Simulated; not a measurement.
## Debugging a many-body input for LaRhO3 (Pnma)

What is wrong with this input for LaRhO3 (Pnma)?

Main program and level: unnamed code; G0W0 on LDA, plane waves, PAW.

## (1) Set-up

Symmetry: Pnma, No. 62, orthorhombic system. Conventional cell: a = 5.700 Å, b = 7.897 Å, c = 5.524 Å, α = 90.00°, β = 90.00°, γ = 90.00°. La has 8 O at 2.37 to 2.75 Å nearest. Nearest to Rh lie 6 O at 2.04 to 2.07 Å. Nearest to O lie 2 Rh at 2.05 to 2.07 Å and 3 La at 2.40 to 2.75 Å. Nearest to O lie 2 Rh at 2.04 Å and 2 La at 2.37 to 2.48 Å. Farther neighbours and most contacts between anions are not listed.

The cell and positions come from the Crystallography Open Database and are kept as given unless a step says otherwise. Spin-orbit coupling is left out unless a step names it. The default PAW set here is soft_2. Its files were made with PBE.

## (2) First try

File input.yaml:

```yaml
crystal:
  lattice:
    - [5.7005, 0.0, 0.0]
    - [0.0, 7.8968, 0.0]
    - [0.0, 0.0, 5.5242]
  atoms:
    - { symbol: La, position: [0.44296, 0.25, 0.51397] }
    - { symbol: La, position: [0.05704, 0.75, 0.01397] }
    - { symbol: La, position: [0.94296, 0.25, 0.98603] }
    - { symbol: La, position: [0.55704, 0.75, 0.48603] }
    - { symbol: Rh, position: [0.0, 0.0, 0.5] }
    - { symbol: Rh, position: [0.5, 0.0, 0.0] }
    - { symbol: Rh, position: [0.5, 0.5, 0.0] }
    - { symbol: Rh, position: [0.0, 0.5, 0.5] }
    - { symbol: O, position: [0.2022, 0.0475, 0.803] }
    - { symbol: O, position: [0.2978, 0.9525, 0.303] }
    - { symbol: O, position: [0.7022, 0.4525, 0.697] }
    - { symbol: O, position: [0.7978, 0.5475, 0.197] }
    - { symbol: O, position: [0.7978, 0.9525, 0.197] }
    - { symbol: O, position: [0.7022, 0.0475, 0.697] }
    - { symbol: O, position: [0.2978, 0.5475, 0.303] }
    - { symbol: O, position: [0.2022, 0.4525, 0.803] }
    - { symbol: O, position: [0.0204, 0.25, 0.4082] }
    - { symbol: O, position: [0.4796, 0.75, 0.9082] }
    - { symbol: O, position: [0.5204, 0.25, 0.0918] }
    - { symbol: O, position: [0.9796, 0.75, 0.5918] }
kpoints:
  mp_grid: { grid: [2, 2, 2] }
hamiltonian:
  xc: lda
scf:
  occupations: { method: fixed }
gw:
  n_empty_bands: 2
  ecut_chi: 80
  qp_bands: [v4, c4]
  qp_kpoints: band_edges
  screening: { model: contour_deformation }
```

Launch:

```bash
> dft run input.yaml --threads 24 --pin off --max-ram 82944MiB --backend cuda --events-out ev --progress --plain --runs-dir out --devices 1 --max-vram 78GiB
```

Numbers of over 12 decimals in the logs are rounded to 6 here.

What it wrote:

```text
Error: invalid value for `gw.qp_bands`: [v4, c4] must end among the 94 bands that are solved (gw.n_empty_bands), of which c2 is the highest
```

Wall time 0.11 s (24 threads of Arm Neoverse V2, shared host); peak memory 0.053 GiB.

Q: What is the fault?

The program refused the input before any cycle.

The program's message: “Error: invalid value for `gw.qp_bands`: [v4, c4] must end among the 94 bands that are solved (gw.n_empty_bands), of which c2 is the highest”

The fault: two empty bands. The screening and the self-energy are sums over empty states, and two bands hold almost none of them; where the cut also splits a degenerate level, the program refuses for that.

## (3) A better input

G0W0 replaces the xc potential by the self-energy, built once from these orbitals. Only a window of levels is corrected, while the sums run over the empty bands that the input names.

Edit input.yaml of step 2 so:

```diff
@@ -33,4 +33,4 @@
 gw:
-  n_empty_bands: 2
-  ecut_chi: 80
+  n_empty_bands: 153
+  ecut_chi: 42
   qp_bands: [v4, c4]
```

What it wrote:

```text
GPUs: using 1 of 1 available (devices: 1).
[...]
Crystal: 20 atoms, lattice volume = 248.676 Å³
Basis set: ecut = 420 eV, 4875 PW (Γ)
Bands: 112, of which v1, the nominal top of the filled ones, is band 92 counted from 1 (91 counted from 0)
Symmetry: 8 space group operations
[...]
k-points: 8
[...]
SCF iter   1: F=—  HF=-56096.789886 eV  |F-HF|=—  |Δ(HF+E_count)|=         —  Δρ=1.88e-2  dr2=7.38e-1  ethr=1.77e-3  ⟨swp⟩=4.0  Hψ=2765  notcnv=0  defer=132
[...]
SCF iter   9: F=-56096.607289 eV  HF=-56096.607289 eV  |F-HF|=2.80e-9  |Δ(HF+E_count)|=   1.15e-8  Δρ=1.37e-6  dr2=6.51e-9  ethr=5.43e-11  ⟨swp⟩=14.1  Hψ=3531  notcnv=0
SCF 1 converged in 9 iterations: F = -56096.607289 eV  dr2 = 6.51e-9
[...]
NSCF: frozen V_eff on 8 k-points
[...]
SCF converged after 9 iterations
[...]
1    93     14.4903   -21.7691    -3.2082   -26.4332  0.6982    16.0392    15.9463  root
     1    94     14.4903   -21.7691    -3.2082   -26.4332  0.6982    16.0392    15.9463  root
     1    95     15.5481   -20.6841    -4.1164   -26.4554  0.6502    17.0828    17.2031  root ?
     1    96     15.5481   -20.6841    -4.1164   -26.4554  0.6502    17.0828    17.2031  root ?
     2    89     13.3531   -29.7760     4.9033   -25.5422  0.6882    14.0046    14.0225  root
[...]
3    93     15.4980   -20.3610    -4.2328   -26.3194  0.6568    17.0995    17.2237  root ?
     3    94     15.4980   -20.3610    -4.2328   -26.3194  0.6568    17.0995    17.2237  root ?
     3    95     15.5421   -20.6321    -4.0876   -26.3788  0.6560    17.0876    17.2012  root ?
     3    96     15.5421   -20.6321    -4.0876   -26.3788  0.6560    17.0876    17.2012  root ?
[...]
7    93     14.5005   -21.3898    -3.4688   -26.3579  0.6935    16.0689    15.9998  root
     7    94     14.5005   -21.3898    -3.4688   -26.3579  0.6935    16.0689    15.9998  root
     7    95     14.5005   -21.3898    -3.4688   -26.3579  0.6935    16.0689    15.9998  root
     7    96     14.5005   -21.3898    -3.4688   -26.3579  0.6935    16.0689    15.9998  root
```

It took 4.4 s on 1 × NVIDIA GB200 (shared by 2 runs) with 24 threads; peak memory 1.5 GiB.

Numbers from this step:

* bands summed: 245
* RPA ε∞ on this mesh (eigenvalues): 7.606, 8.127, 8.656
* plane waves in the screening matrix: 147
* q-points in the mesh: 8
* G0W0 gap on the mesh: 1.154 eV
* k of the valence top: 0, 0, 0
* k of the conduction bottom: 0, 0, 0
* starting gap on the mesh: 0.5396 eV
* Z at the valence top: 0.6930
* Z at the conduction bottom: 0.6953
* least direct G0W0 gap on the computed points: 1.154 eV

The gap on the mesh goes from 0.54 eV to 1.15 eV, a correction of +0.61 eV. Between the two edge states, bare exchange in place of the xc potential would open the gap by 7.22 eV, and correlation takes back 6.61 eV.

## (4) Summary of results

* first try: refused after 0.11 s
* better run: G0W0 gap on the mesh 1.15 eV (2×2×2 mesh, 153 empty bands, screening to 42 eV)

The second run differs in: empty bands and screening cutoff (eV). Bands and cutoff are finite, so the gap is not at the basis limit. The miss can reach some tenths of an eV and take either sign; the mesh is an error of its own. The 2×2×2 mesh is coarse for this cell (its supercell is 11 Å along the shortest edge). The RPA ε∞ on it, from the LDA start, is 7.61, 8.13 and 8.66; such meshes misread the long-range screening, most where the gap is narrow. Empty 4f levels lie among the conduction bands. Their place in the start is unsure; it enters the screening, and the edge itself where they lie low. The runs have no spin polarisation. For a closed low-spin shell that is the natural state; where a d or f shell is open it is a constraint, and the gap is then not the crystal's own. With d states at the gap, one-shot GW leans hard on its start. The many-body steps are scalar-relativistic: spin-orbit coupling is not in them.

[Paths, hosts, dates, memory and timing lines, banners, echoed tables and standing remarks are left out of the program output.]

[Logs are printed without paths, hosts, clocks, repeated set-up lines and the standing remarks that a program may print on its own settings, such as how far it seeks lower states.]

[Runs of the session that timed out or met a known fault of the program may be left out.]

[Cells called generated may have been cut or substituted from an entry of the Crystallography Open Database or the Materials Project.]

[Hosts, paths, dates, database ids (printed as entryN), source tags and the programs' standing remarks are cut or masked in the printed files.]
